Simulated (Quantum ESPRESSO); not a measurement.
**Osmium (P6_3/mmc): functionals and potentials for phonons**

Wanted: the same phonon run on Osmium (P6_3/mmc) at several levels.

Method: DFT LDA, scalar-relativistic, plane waves, PseudoDojo norm-conserving pseudopotentials, in Quantum ESPRESSO 7.5.

This is a report of a sequence of runs, with most program output left out.

## (1) Set-up

Symmetry: P6_3/mmc, No. 194, hexagonal system. Conventional cell: a = 2.734 Å, b = 2.734 Å, c = 4.320 Å, α = 90.00°, β = 90.00°, γ = 120.00°. Os has 12 Os at 2.68 to 2.73 Å nearest.

## (2) A first look

Before anything dear is run, a loose run with smearing shows whether this is a metal and how far the cell is from rest.

Contents of probe.in:

```
 &control
    calculation='scf',
    prefix='x',
    outdir='./tmp',
    pseudo_dir='./pseudo',
    tprnfor=.true.,
    tstress=.true.,
    verbosity='high',
 /
 &system
    ibrav=0,
    nat=2,
    ntyp=1,
    ecutwfc=74.0,
    occupations='smearing',
    smearing='gaussian',
    degauss=0.01,
 /
 &electrons
    conv_thr=1.0d-07,
    mixing_beta=0.7,
    electron_maxstep=100,
 /
ATOMIC_SPECIES
 Os    190.2300  Os.upf
CELL_PARAMETERS angstrom
     2.734100000    0.000000000    0.000000000
    -1.367050000    2.367800056    0.000000000
     0.000000000    0.000000000    4.319700000
ATOMIC_POSITIONS crystal
 Os     0.333333333   0.666666667   0.250000000
 Os     0.666666667   0.333333333   0.750000000
K_POINTS automatic
 9 9 4 0 0 0
```

Command:

```bash
$ OMP_NUM_THREADS=1 mpirun -n 4 pw.x -nk 4 -in probe.in > probe.out
```

Elapsed: 5.4 s, on 4 MPI ranks of Intel Xeon at 2.70GHz, shared host.

Read from the output:

| Quantity | Value |
| --- | --- |
| volume per atom | 13.98 Å³ |
| pressure | -9.545 GPa |
| gap on the k-mesh | 0 eV |

No gap opens on this mesh, so smearing is kept; the start stands at -9.5 GPa.

## (3) Relaxing the cell and atoms

The relaxation runs at a cutoff a fifth above that of the response, since stress converges more slowly with the basis than frequencies do. Forces and stress are brought to rest with tight thresholds.

Contents of relax.in:

```
 &control
    calculation='vc-relax',
    prefix='x',
    outdir='./tmp',
    pseudo_dir='./pseudo',
    tprnfor=.true.,
    tstress=.true.,
    forc_conv_thr=2.0d-05,
    etot_conv_thr=1.0d-07,
    nstep=40,
 /
 &system
    ibrav=0,
    nat=2,
    ntyp=1,
    ecutwfc=89,
    occupations='smearing',
    smearing='mv',
    degauss=0.02,
 /
 &electrons
    conv_thr=1.0d-11,
    mixing_beta=0.7,
    electron_maxstep=100,
 /
 &ions
 /
 &cell
    press_conv_thr=0.2,
 /
ATOMIC_SPECIES
 Os    190.2300  Os.upf
CELL_PARAMETERS angstrom
     2.734100000    0.000000000    0.000000000
    -1.367050000    2.367800056    0.000000000
     0.000000000    0.000000000    4.319700000
ATOMIC_POSITIONS crystal
 Os     0.333333333   0.666666667   0.250000000
 Os     0.666666667   0.333333333   0.750000000
K_POINTS automatic
 15 15 8 0 0 0
```

Command:

```bash
$ OMP_NUM_THREADS=1 mpirun -n 4 pw.x -nk 4 -in relax.in > relax.out
```

Elapsed: 1.7 min, on 4 MPI ranks.

Relaxation path:

| step | energy less that of the first step (eV) | largest force (eV/Å) | pressure (GPa) | volume (Å³) |
| --- | --- | --- | --- | --- |
| 1 | 0.0000 | 0.0000 | -9.74 | 27.96 |
| 2 | 0.0099 | 0.0000 | 13.13 | 26.60 |
| 3 | -0.0196 | 0.0000 | -0.21 | 27.35 |
| 4 | -0.0196 | 0.0000 | 0.01 | 27.33 |
| 5 | -0.0196 | 0.0000 | -0.01 | 27.34 |
| 6 | -0.0195 | 0.0000 | -0.02 | 27.34 |

| conventional cell, symmetrised | before | after | change |
| --- | --- | --- | --- |
| a (Å) | 2.734 | 2.713 | -0.8 % |
| b (Å) | 2.734 | 2.713 | -0.8 % |
| c (Å) | 4.320 | 4.288 | -0.7 % |
| volume (Å³/atom) | 13.98 | 13.67 | -2.3 % |

Final coordinates:

```xyz
2
Lattice="2.7132 0.0000 0.0000 -1.3566 2.3497 0.0000 0.0000 0.0000 4.2876" Properties=species:S:1:pos:R:3 pbc="T T T"
Os    0.0000    1.5665    1.0719
Os    1.3566    0.7832    3.2157
```

The last row of the table of steps is pw.x's closing run on a basis chosen anew for the final cell, so its energy can jump.

Read from the output:

```yaml
volume_per_atom: 13.67 Å³
pressure: -0.016 GPa
```

The volume changes by -2.3 % from the cell with which this run began.

## (4) Ground state

The response is built on this ground state, so it is converged far tighter than an energy would need. Smearing stays on, as the first look found no gap above 0.3 eV.

Contents of scf.in:

```
 &control
    calculation='scf',
    prefix='x',
    outdir='./tmp',
    pseudo_dir='./pseudo',
    tprnfor=.true.,
    tstress=.true.,
 /
 &system
    ibrav=0,
    nat=2,
    ntyp=1,
    ecutwfc=74.0,
    occupations='smearing',
    smearing='mv',
    degauss=0.02,
 /
 &electrons
    conv_thr=1.0d-12,
    mixing_beta=0.7,
    electron_maxstep=100,
 /
ATOMIC_SPECIES
 Os    190.2300  Os.upf
CELL_PARAMETERS angstrom
     2.713236644    0.000000000    0.000000000
    -1.356618322    2.349731861    0.000000000
     0.000000000    0.000000000    4.287612766
ATOMIC_POSITIONS crystal
 Os     0.333333333   0.666666667   0.250000000
 Os     0.666666667   0.333333333   0.750000000
K_POINTS automatic
 15 15 8 0 0 0
```

Command:

```bash
$ OMP_NUM_THREADS=1 mpirun -n 4 pw.x -nk 4 -in scf.in > scf.out
```

Run time: 20 s. Hardware: 4 MPI ranks.

This step gave:

```
pressure : -0.01033 GPa
```

The cell stands at -0.010 GPa, close enough for phonons.

## (5) Linear response at Γ

At q = 0 one unit cell holds all displacements; symmetry groups them into irreducible representations that are solved one by one. With smeared occupations no response to a homogeneous field can be asked.

Contents of ph.in:

```
phonons
 &inputph
    prefix='x',
    outdir='./tmp',
    fildyn='g.dyn',
    tr2_ph=1.0d-18,
    alpha_mix(1)=0.4,
    nmix_ph=8,
 /
0.000000000000 0.000000000000 0.000000000000
```

Command:

```bash
$ OMP_NUM_THREADS=1 mpirun -n 4 ph.x -nk 4 -in ph.in > ph.out
```

The job ended after 5.1 min (4 MPI ranks; 20 min of CPU time).

Read from the output:

* largest acoustic frequency at the zone centre before the sum rule: 0.48 cm⁻¹
* highest optical zone-centre mode (no LO-TO term): 230.0 cm⁻¹
* lowest optical zone-centre mode: 169.9 cm⁻¹

The acoustic modes at Γ come out as far as 0.5 cm⁻¹ from zero, where they should vanish, a small numerical error.

## (6) Zone-centre analysis

A rigid shift of the crystal must cost nothing, but grids and finite bases break this; the acoustic sum rule is imposed before the matrix is diagonalised again.

Contents of dynmat.in:

```
 &input
    fildyn='g.dyn',
    asr='crystal',
    fileig='dynmat.eig',
 /
```

Command:

```bash
$ dynmat.x -in dynmat.in > dynmat.out
```

Run time: 0.65 s. Hardware: 1 thread.

Unit eigenvectors of the mass-weighted matrix after the sum rule; no LO-TO term. Modes at Γ:

| mode | frequency (cm⁻¹) | symmetry |
| --- | --- | --- |
| 1 | 0.0 | acoustic |
| 2 | 0.0 | acoustic |
| 3 | 0.0 | acoustic |
| 4 | 169.9 | E2g |
| 5 | 169.9 | E2g |
| 6 | 230.0 | B1g |

Displacements in mode 4 (169.9 cm⁻¹), the largest set to 1:
```
Os1  0.00  1.00  0.00
Os2  0.00 -1.00  0.00
```

Displacements in mode 6 (230.0 cm⁻¹), the largest set to 1:
```
Os1  0.00  0.00  1.00
Os2  0.00  0.00 -1.00
```

The rule moves no optical mode by more than 0.1 cm⁻¹.

## (7) Relaxation, PBE, PseudoDojo NC

Each level has its own equilibrium cell, and frequencies belong to that cell.

The potential files change with the level, under the same file names as before.

This step: DFT PBE, scalar-relativistic, plane waves, PseudoDojo norm-conserving pseudopotentials (Quantum ESPRESSO 7.5).

relax.in, as its differences from that of step 3:

```diff
@@ -33,5 +33,5 @@
 CELL_PARAMETERS angstrom
-     2.734100000    0.000000000    0.000000000
-    -1.367050000    2.367800056    0.000000000
-     0.000000000    0.000000000    4.319700000
+     2.713236644    0.000000000    0.000000000
+    -1.356618322    2.349731861    0.000000000
+     0.000000000    0.000000000    4.287612766
 ATOMIC_POSITIONS crystal
```

Command:

```bash
$ OMP_NUM_THREADS=1 mpirun -n 4 pw.x -nk 4 -in relax.in > relax.out
```

Run time: 2 min. Hardware: 4 MPI ranks.

The steps of the relaxation:

| step | energy less that of the first step (eV) | largest force (eV/Å) | pressure (GPa) | volume (Å³) |
| --- | --- | --- | --- | --- |
| 1 | 0.0000 | 0.0000 | 18.55 | 27.34 |
| 2 | 0.0240 | 0.0000 | -18.10 | 30.00 |
| 3 | -0.0650 | 0.0000 | -0.61 | 28.55 |
| 4 | -0.0652 | 0.0000 | -0.05 | 28.51 |
| 5 | -0.0652 | 0.0000 | 0.00 | 28.51 |
| 6 | -0.0653 | 0.0000 | 0.00 | 28.51 |

| conventional cell, symmetrised | before | after | change |
| --- | --- | --- | --- |
| a (Å) | 2.713 | 2.752 | +1.4 % |
| b (Å) | 2.713 | 2.752 | +1.4 % |
| c (Å) | 4.288 | 4.346 | +1.4 % |
| volume (Å³/atom) | 13.67 | 14.25 | +4.3 % |

The relaxed structure:

```
Os
1.0
     2.75200    0.00000    0.00000
    -1.37600    2.38330    0.00000
     0.00000    0.00000    4.34640
Os
2
Direct
  0.33333 0.66667 0.25000
  0.66667 0.33333 0.75000
```

This step gave:

```
volume per atom : 14.25 Å³
pressure        : 0.003333 GPa
```

The volume changes by +4.3 % from the cell with which this run began.

## (8) Ground state, PBE, PseudoDojo NC

scf.in, as its differences from that of step 4:

```diff
@@ -25,5 +25,5 @@
 CELL_PARAMETERS angstrom
-     2.713236644    0.000000000    0.000000000
-    -1.356618322    2.349731861    0.000000000
-     0.000000000    0.000000000    4.287612766
+     2.751999816    0.000000000    0.000000000
+    -1.375999908    2.383301752    0.000000000
+     0.000000000    0.000000000    4.346402137
 ATOMIC_POSITIONS crystal
```

Command:

```bash
$ OMP_NUM_THREADS=1 mpirun -n 4 pw.x -nk 4 -in scf.in > scf.out
```

Run time: 21 s. Hardware: 4 MPI ranks.

This step gave:

| Quantity | Value |
| --- | --- |
| pressure | 0.008333 GPa |

## (9) Zone-centre response, PBE, PseudoDojo NC

It starts from a fresh copy of the ground state of step 8.

ph.in is that of step 5.

Command:

```bash
$ OMP_NUM_THREADS=1 mpirun -n 4 ph.x -nk 4 -in ph.in > ph.out
```

Run time: 5.5 min. Hardware: 4 MPI ranks; 22 min of CPU time.

Numbers from this step:

- largest acoustic frequency at the zone centre before the sum rule: 0.54 cm⁻¹
- highest optical zone-centre mode (no LO-TO term): 217.0 cm⁻¹
- lowest optical zone-centre mode: 162.6 cm⁻¹

The acoustic modes at Γ come out as far as 0.5 cm⁻¹ from zero, where they should vanish, a small numerical error.

## (10) Zone-centre analysis, PBE, PseudoDojo NC

dynmat.in is that of step 6.

Command:

```bash
$ dynmat.x -in dynmat.in > dynmat.out
```

The job ended after 0.7 s (1 thread).

Unit eigenvectors of the mass-weighted matrix after the sum rule; no LO-TO term. Modes at Γ:

| mode | frequency (cm⁻¹) | symmetry |
| --- | --- | --- |
| 1 | 0.0 | acoustic |
| 2 | 0.0 | acoustic |
| 3 | 0.0 | acoustic |
| 4 | 162.6 | E2g |
| 5 | 162.6 | E2g |
| 6 | 217.0 | B1g |

With PBE and PseudoDojo NC the highest optical mode lies at 217 cm⁻¹, -5.6 % from the first level, in a cell 4.3 % larger.

## (11) Check by a frozen phonon, PBE, PseudoDojo NC

The atoms are moved along one mode, by 0.015 Å at most in any Cartesian component, and the restoring forces give its frequency without the response code: a check of the response kernel of this functional.

Contents of frozen.in:

```
 &control
    calculation='scf',
    prefix='x',
    outdir='./tmp',
    pseudo_dir='./pseudo',
    tprnfor=.true.,
 /
 &system
    ibrav=0,
    nat=2,
    ntyp=1,
    ecutwfc=74.0,
    occupations='smearing',
    smearing='mv',
    degauss=0.02,
 /
 &electrons
    conv_thr=1.0d-11,
    mixing_beta=0.7,
    electron_maxstep=100,
 /
ATOMIC_SPECIES
 Os    190.2300  Os.upf
CELL_PARAMETERS angstrom
     2.751999816    0.000000000    0.000000000
    -1.375999908    2.383301752    0.000000000
     0.000000000    0.000000000    4.346402137
ATOMIC_POSITIONS crystal
 Os     0.333333333   0.666666667   0.253451130
 Os     0.666666667   0.333333333   0.746548870
K_POINTS automatic
 15 15 8 0 0 0
```

Command:

```bash
$ OMP_NUM_THREADS=1 mpirun -n 4 pw.x -nk 4 -in frozen.in > frozen.out
```

It took 31 s on 4 MPI ranks.

This step gave:

| Item | Value |
| --- | --- |
| frequency from the forces | 217.2 cm⁻¹ |
| frequency from linear response | 217 cm⁻¹ |

The forces give 217.2 cm⁻¹ against 217.0 cm⁻¹ from linear response after the sum rule.

## (12) Check by a frozen phonon, PBE, PseudoDojo NC

frozen.in, as its differences from that of step 11:

```diff
@@ -28,4 +28,4 @@
 ATOMIC_POSITIONS crystal
- Os     0.333333333   0.666666667   0.253451130
- Os     0.666666667   0.333333333   0.746548870
+ Os     0.336480228   0.672960456   0.250000000
+ Os     0.663519772   0.327039544   0.750000000
 K_POINTS automatic
```

Run time: 44 s. Hardware: 4 MPI ranks.

Read from the output:

- frequency from the forces: 161.6 cm⁻¹
- frequency from linear response: 162.6 cm⁻¹

The forces give 161.6 cm⁻¹ against 162.6 cm⁻¹ from linear response after the sum rule.

## (13) Relaxation, PBEsol, PseudoDojo NC

The potential files change with the level, under the same file names as before.

This step: DFT PBEsol, scalar-relativistic, plane waves, PseudoDojo norm-conserving pseudopotentials (Quantum ESPRESSO 7.5).

relax.in is that of step 7.

Command:

```bash
$ OMP_NUM_THREADS=1 mpirun -n 4 pw.x -nk 4 -in relax.in > relax.out
```

Elapsed: 1.8 min, on 4 MPI ranks; 7 min of CPU time.

Relaxation path:

| step | energy less that of the first step (eV) | largest force (eV/Å) | pressure (GPa) | volume (Å³) |
| --- | --- | --- | --- | --- |
| 1 | 0.0000 | 0.0000 | 6.75 | 27.34 |
| 2 | 0.0051 | 0.0000 | -7.98 | 28.29 |
| 3 | -0.0086 | 0.0000 | -0.09 | 27.75 |
| 4 | -0.0086 | 0.0000 | 0.00 | 27.75 |
| 5 | -0.0086 | 0.0000 | 0.00 | 27.75 |
| 6 | -0.0086 | 0.0000 | 0.00 | 27.75 |

| conventional cell, symmetrised | before | after | change |
| --- | --- | --- | --- |
| a (Å) | 2.713 | 2.727 | +0.5 % |
| b (Å) | 2.713 | 2.727 | +0.5 % |
| c (Å) | 4.288 | 4.309 | +0.5 % |
| volume (Å³/atom) | 13.67 | 13.87 | +1.5 % |

Final coordinates:

```xyz
2
Lattice="2.7268 0.0000 0.0000 -1.3634 2.3615 0.0000 0.0000 0.0000 4.3092" Properties=species:S:1:pos:R:3 pbc="T T T"
Os    0.0000    1.5743    1.0773
Os    1.3634    0.7872    3.2319
```

This step gave:

- volume per atom: 13.87 Å³
- pressure: 0.004 GPa

The volume changes by +1.5 % from the cell with which this run began.

## (14) Self-consistent run for the response, PBEsol, PseudoDojo NC

scf.in, as its differences from that of step 8:

```diff
@@ -25,5 +25,5 @@
 CELL_PARAMETERS angstrom
-     2.751999816    0.000000000    0.000000000
-    -1.375999908    2.383301752    0.000000000
-     0.000000000    0.000000000    4.346402137
+     2.726800703    0.000000000    0.000000000
+    -1.363400351    2.361478679    0.000000000
+     0.000000000    0.000000000    4.309167736
 ATOMIC_POSITIONS crystal
```

Command:

```bash
$ OMP_NUM_THREADS=1 mpirun -n 4 pw.x -nk 4 -in scf.in > scf.out
```

Run time: 24 s. Hardware: 4 MPI ranks; 95 s of CPU time.

Read from the output:

| Property | Result |
| --- | --- |
| pressure | 0.009 GPa |

## (15) Zone-centre response, PBEsol, PseudoDojo NC

It starts from a fresh copy of the ground state of step 14.

ph.in is that of step 9.

Command:

```bash
$ OMP_NUM_THREADS=1 mpirun -n 4 ph.x -nk 4 -in ph.in > ph.out
```

Wall time 5.7 min (4 MPI ranks).

Numbers from this step:

| Quantity | Value |
| --- | --- |
| largest acoustic frequency at the zone centre before the sum rule | -4.69 cm⁻¹ |
| highest optical zone-centre mode (no LO-TO term) | 226.2 cm⁻¹ |
| lowest optical zone-centre mode | 168.4 cm⁻¹ |

The acoustic modes at Γ come out as far as 4.7 cm⁻¹ from zero, where they should vanish, a small numerical error.

## (16) Zone-centre analysis, PBEsol, PseudoDojo NC

dynmat.in is that of step 10.

Command:

```bash
$ dynmat.x -in dynmat.in > dynmat.out
```

Run time: 0.74 s. Hardware: 1 thread.

Unit eigenvectors of the mass-weighted matrix after the sum rule; no LO-TO term. Modes at Γ:

| mode | frequency (cm⁻¹) | symmetry |
| --- | --- | --- |
| 1 | 0.0 | acoustic |
| 2 | 0.0 | acoustic |
| 3 | 0.0 | acoustic |
| 4 | 168.4 | E2g |
| 5 | 168.4 | E2g |
| 6 | 226.2 | B1g |

With PBEsol and PseudoDojo NC the highest optical mode lies at 226 cm⁻¹, -1.6 % from the first level, in a cell 1.5 % larger.

## (17) Check by a frozen phonon, PBEsol, PseudoDojo NC

Contents of frozen.in:

```
 &control
    calculation='scf',
    prefix='x',
    outdir='./tmp',
    pseudo_dir='./pseudo',
    tprnfor=.true.,
 /
 &system
    ibrav=0,
    nat=2,
    ntyp=1,
    ecutwfc=74.0,
    occupations='smearing',
    smearing='mv',
    degauss=0.02,
 /
 &electrons
    conv_thr=1.0d-11,
    mixing_beta=0.7,
    electron_maxstep=100,
 /
ATOMIC_SPECIES
 Os    190.2300  Os.upf
CELL_PARAMETERS angstrom
     2.726800703    0.000000000    0.000000000
    -1.363400351    2.361478679    0.000000000
     0.000000000    0.000000000    4.309167736
ATOMIC_POSITIONS crystal
 Os     0.333333333   0.666666667   0.253480951
 Os     0.666666667   0.333333333   0.746519049
K_POINTS automatic
 15 15 8 0 0 0
```

Command:

```bash
$ OMP_NUM_THREADS=1 mpirun -n 4 pw.x -nk 4 -in frozen.in > frozen.out
```

Wall time 30 s (4 MPI ranks).

This step gave:

* frequency from the forces: 226.5 cm⁻¹
* frequency from linear response: 226.2 cm⁻¹

The forces give 226.5 cm⁻¹ against 226.2 cm⁻¹ from linear response after the sum rule.

## (18) Check by a frozen phonon, PBEsol, PseudoDojo NC

frozen.in, as its differences from that of step 17:

```diff
@@ -28,4 +28,4 @@
 ATOMIC_POSITIONS crystal
- Os     0.333333333   0.666666667   0.253480951
- Os     0.666666667   0.333333333   0.746519049
+ Os     0.338834285   0.666666667   0.250000000
+ Os     0.661165715   0.333333333   0.750000000
 K_POINTS automatic
```

Elapsed: 78 s, on 4 MPI ranks.

Read from the output:

```yaml
frequency_from_the_forces: 168.5 cm⁻¹
frequency_from_linear_response: 168.4 cm⁻¹
```

The forces give 168.5 cm⁻¹ against 168.4 cm⁻¹ from linear response after the sum rule.

## (19) All levels side by side

Crystal sum rule. Levels:

| functional | potentials | ecutwfc (Ry) | k mesh | volume (Å³/atom) | pressure (GPa) | gap (eV) | optical mode 1 (cm⁻¹) | optical mode 2 (cm⁻¹) | optical mode 3 (cm⁻¹) | mean ε∞ | CPU time (s) |
| --- | --- | --- | --- | --- | --- | --- | --- | --- | --- | --- | --- |
| LDA | PseudoDojo norm-conserving | 74 | 15x15x8 | 13.67 | -0.01 | 0 | 169.9 | 169.9 | 230 | – | 1286 |
| PBE | PseudoDojo norm-conserving | 74 | 15x15x8 | 14.25 | 0.01 | 0 | 162.6 | 162.6 | 217 | – | 1384 |
| PBEsol | PseudoDojo norm-conserving | 74 | 15x15x8 | 13.87 | 0.01 | 0 | 168.4 | 168.4 | 226.2 | – | 1459 |

## (20) Results

```yaml
space_group_after_relaxation: P6_3/mmc
volume_per_atom: 13.7 Å³
highest_optical_zone_centre_mode_no_lo_to_term: 230.0 cm⁻¹
lowest_optical_zone_centre_mode: 169.9 cm⁻¹
imaginary_optical_modes_at_the_zone_centre_first_level_no_q_mesh_in_this_session: none
highest_listed_optical_mode_lda_with_pseudodojo_nc: 230.0 cm⁻¹
highest_listed_optical_mode_pbe_with_pseudodojo_nc: 217.0 cm⁻¹
highest_listed_optical_mode_pbesol_with_pseudodojo_nc: 226.2 cm⁻¹
```

**Reading.** Counted from their means, the levels span 4.2 % in volume and 5.8 % in the highest listed mode. Levels with a larger cell give a softer mode. At the LDA level the optical modes of Osmium (P6_3/mmc) at the zone centre run from 170 to 230 cm⁻¹. These are harmonic frequencies at zero temperature: anharmonic shifts and linewidths and thermal expansion are left out. Spin-orbit coupling is left out, which can matter for the heavy elements here. In a metal the frequencies hang on the k mesh and the smearing, most of all near Kohn anomalies.

[Host names and launcher messages were left out of these logs when they were recorded.]

[Logs are printed without paths, hosts, clocks, repeated set-up lines and the standing remarks that a program may print on its own settings, such as how far it seeks lower states.]

[Hosts, paths, dates, database ids (printed as entryN), source tags and the programs' standing remarks are cut or masked in the printed files.]
